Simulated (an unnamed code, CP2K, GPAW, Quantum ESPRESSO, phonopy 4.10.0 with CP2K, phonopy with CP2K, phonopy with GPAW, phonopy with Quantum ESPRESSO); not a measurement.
# SiC (Moissanite): zone-centre modes from displaced atoms, part 2 of 2

Wanted: relaxed cell and Γ modes of SiC (Moissanite), from more than one program.

Quantum ESPRESSO 7.5; DFT PBE, scalar-relativistic, plane waves, SSSP efficiency pseudopotentials (first level; the others are named where they enter).

So far, highest optical zone-centre mode (no LO-TO term) (cm⁻¹): step 5 (force constants by phonopy, Quantum ESPRESSO PBE (own cell)) 815; step 8 (phonopy 4.10.0 with GPAW, cutoff 500 eV, smearing width 0.01 eV, PBE, phonopy 4.10.0 with GPAW) 814.

## (11) Displaced cells, CP2K PBE DZVP-MOLOPT-SR-GTH

forces.py reads:

```python
import os
import numpy as np
from ase.io import read, write
from ase.units import Rydberg
from ase.calculators.cp2k import CP2K
from glob import glob

INP = '''&FORCE_EVAL
 &DFT
  &XC
   &XC_FUNCTIONAL PBE
   &END
  &END
  &MGRID
   REL_CUTOFF 60
  &END
  &QS
   EPS_DEFAULT 1E-12
  &END
  &KPOINTS
   SCHEME MONKHORST-PACK 9 9 6
   GAMMA_CENTERED T
  &END
  &SCF
   EPS_SCF 2E-8
   SCF_GUESS ATOMIC
   ADDED_MOS 8
   &DIAGONALIZATION
   &END
   &MIXING
    METHOD BROYDEN_MIXING
    ALPHA 0.2
    NBUFFER 10
   &END
   &SMEAR
    METHOD FERMI_DIRAC
    ELECTRONIC_TEMPERATURE 300
   &END
  &END
 &END
&END'''

def calculator(label):
    return CP2K(command='mpirun -n 2 cp2k.psmp -s', label=label, xc=None, basis_set='DZVP-MOLOPT-SR-GTH', basis_set_file='BASIS_MOLOPT',
                potential_file='GTH_POTENTIALS', pseudo_potential='GTH-PBE', cutoff=800 * Rydberg, max_scf=200,
                stress_tensor=False, print_level='MEDIUM', inp=INP)

forces = []
for name in sorted(glob('POSCAR-*')):
    atoms = read(name, format='vasp')
    atoms.calc = calculator(name.replace('POSCAR', 'disp'))
    forces.append(atoms.get_forces())
    print(name, 'energy', round(atoms.get_potential_energy(), 6), 'eV  largest force', round(float(abs(forces[-1]).max()), 5), 'eV/A', flush=True)
    atoms.calc.close()
np.save('forces.npy', np.array(forces))
```

POSCAR reads:

```
Si C 
 1.0000000000000000
     3.0931736985462868    0.0000000000000000    0.0000000000000000
    -1.5465868242731431    2.6787670156927104    0.0000000000000000
     0.0000000000000000    0.0000000000000000    5.0763765999999997
 Si  C  
   2   2
Direct
  0.3333333333333333  0.6666666666666666  0.0046492000000000
  0.6666666666666666  0.3333333333333333  0.5046492000000001
  0.3333333333333333  0.6666666666666666  0.3803440000000000
  0.6666666666666666  0.3333333333333333  0.8803440000000000
```

displace.py reads:

```python
import phonopy
from phonopy.interface.calculator import read_crystal_structure, write_supercells_with_displacements

cell, info = read_crystal_structure('POSCAR', interface_mode='vasp')
ph = phonopy.Phonopy(cell, supercell_matrix=[1, 1, 1], primitive_matrix='P')
ph.generate_displacements(distance=0.01)
write_supercells_with_displacements('vasp', ph.supercell, ph.supercells_with_displacements)
ph.save('phonopy_disp.yaml')
print(len(ph.supercells_with_displacements), 'displaced supercells of', len(ph.supercell), 'atoms')
```

Run with:

```
$ python displace.py
$ python forces.py
```

Worked out from the results:

```
net force left over, by displaced cell : 0.0016, 0.0016, 0.00126, 0.00124 eV/Å
```

The largest force components lie between 0.20 and 0.23 eV/Å.

## (12) From forces to phonons, CP2K PBE DZVP-MOLOPT-SR-GTH

phonons.py reads:

```python
import numpy as np
import phonopy

ph = phonopy.load('phonopy_disp.yaml', produce_fc=False, is_nac=False)
f = np.load('forces.npy')
ph.forces = f - f.mean(axis=1, keepdims=True)
ph.produce_force_constants()
ph.symmetrize_force_constants()
ph.run_qpoints([[0, 0, 0]])
print('THz', np.round(ph.qpoints.frequencies[0], 3))
ph.set_irreps([0, 0, 0], degeneracy_tolerance=0.05)
ph.show_irreps()
```

Run with:

```
$ python phonons.py
```

Numbers from this step:

```yaml
highest_optical_zone_centre_mode_no_lo_to_term: 817.5 cm⁻¹
lowest_optical_zone_centre_mode: 262.2 cm⁻¹
```

No LO-TO term; unit eigenvectors of the mass-weighted matrix. Modes at Γ, with each element's share of the kinetic energy:

| mode | frequency (cm⁻¹) | Si % | C % |
| --- | --- | --- | --- |
| 1 | 0.0 | 70 | 30 |
| 2 | 0.0 | 70 | 30 |
| 3 | 0.0 | 70 | 30 |
| 4 | 262.2 | 74 | 26 |
| 5 | 262.2 | 74 | 26 |
| 6 | 589.6 | 100 | 0 |
| 7 | 743.0 | 26 | 74 |
| 8 | 743.0 | 26 | 74 |
| 9 | 753.8 | 30 | 70 |
| 10 | 780.1 | 30 | 70 |
| 11 | 780.1 | 30 | 70 |
| 12 | 817.5 | 0 | 100 |

The highest optical mode goes from 814.7 cm⁻¹ in the first level to 817.5 cm⁻¹ in the same cell.

## (13) The two compared: Quantum ESPRESSO PBE SSSP efficiency 60 (own cell) and CP2K PBE DZVP-MOLOPT-SR-GTH 800

Modes are paired by rank here, not by symmetry.

Worked out from the results:

| Item | Value |
| --- | --- |
| root-mean-square difference | 3.43 cm⁻¹ |
| largest difference | 5.4 cm⁻¹ |

Mode numbers are those of the first run; the acoustic modes at Γ are left out. Frequencies side by side, by row:

| q (reciprocal lattice) | mode | Quantum ESPRESSO PBE SSSP efficiency 60 (own cell) (cm⁻¹) | CP2K PBE DZVP-MOLOPT-SR-GTH 800 (cm⁻¹) |
| --- | --- | --- | --- |
| 0 0 0 | 4 | 256.8 | 262.2 |
| 0 0 0 | 5 | 256.8 | 262.2 |
| 0 0 0 | 6 | 584.6 | 589.6 |
| 0 0 0 | 7 | 743.4 | 743 |
| 0 0 0 | 8 | 743.4 | 743 |
| 0 0 0 | 9 | 750.4 | 753.8 |
| 0 0 0 | 10 | 778.9 | 780.1 |
| 0 0 0 | 11 | 778.9 | 780.1 |
| 0 0 0 | 12 | 814.7 | 817.5 |

The largest difference on the solved modes is 5.4 cm⁻¹, 0.66 % of the first level's highest frequency, between 257 and 262 cm⁻¹ as paired by rank.

## (14) All levels side by side

Results are set side by side.

Optical modes at the zone centre, no LO-TO term. Levels:

| level | volume (Å³/atom) | highest (cm⁻¹) | median (cm⁻¹) | lowest optical (cm⁻¹) | imaginary modes |
| --- | --- | --- | --- | --- | --- |
| Quantum ESPRESSO PBE SSSP efficiency 60 (own cell) | 10.52 | 814.7 | 743.4 | 256.8 | 0 |
| GPAW PBE 500 (own cell) | 10.56 | 814.2 | 743.8 | 255.3 | 0 |
| CP2K PBE DZVP-MOLOPT-SR-GTH 800 | 10.52 | 817.5 | 743 | 262.2 | 0 |

The highest mode spans 814.2 to 817.5 cm⁻¹ over the rows.

## (15) Outcome

| Property | Result |
| --- | --- |
| space group after relaxation | P6_3mc |
| highest and lowest optical mode, Quantum ESPRESSO PBE SSSP efficiency 60 (own cell) | 815 and 257 cm⁻¹ |
| highest and lowest optical mode, GPAW PBE 500 (own cell) | 814 and 255 cm⁻¹ |
| highest and lowest optical mode, CP2K PBE DZVP-MOLOPT-SR-GTH 800 | 818 and 262 cm⁻¹ |
| highest optical zone-centre mode (no LO-TO term) (first level) | 814.7 cm⁻¹ |

With Quantum ESPRESSO PBE the optical modes of SiC (Moissanite) at the zone centre run from 257 to 815 cm⁻¹, so it is stable at Γ. Without the LO-TO term the highest polar mode is the transverse one. In the first level's cell, CP2K PBE DZVP-MOLOPT-SR-GTH 800 misses Quantum ESPRESSO PBE SSSP efficiency 60 by 0.42 % of its highest frequency (root mean square). Each in its own relaxed cell, GPAW PBE 500 misses Quantum ESPRESSO PBE SSSP efficiency 60 by 0.10 % of its highest frequency (root mean square). GPAW PBE 500 (own cell) and CP2K PBE DZVP-MOLOPT-SR-GTH 800 stand 0.47 % apart by the same measure. Where modes are paired by rank, a crossing of modes can hide larger changes than these shares show. No row of the table has an imaginary mode at the zone centre; other wavevectors were not solved. No LO-TO term was added to the displaced-cell results, so polar modes near Γ lack their splitting. These are harmonic frequencies at zero temperature: anharmonic shifts and linewidths and thermal expansion are left out.

[Host names and launcher messages were left out of these logs when they were recorded.]

[Logs are printed without paths, hosts, clocks, repeated set-up lines and the standing remarks that a program may print on its own settings, such as how far it seeks lower states.]

[Hosts, paths, dates, database ids (printed as entryN), source tags and the programs' standing remarks are cut or masked in the printed files.]
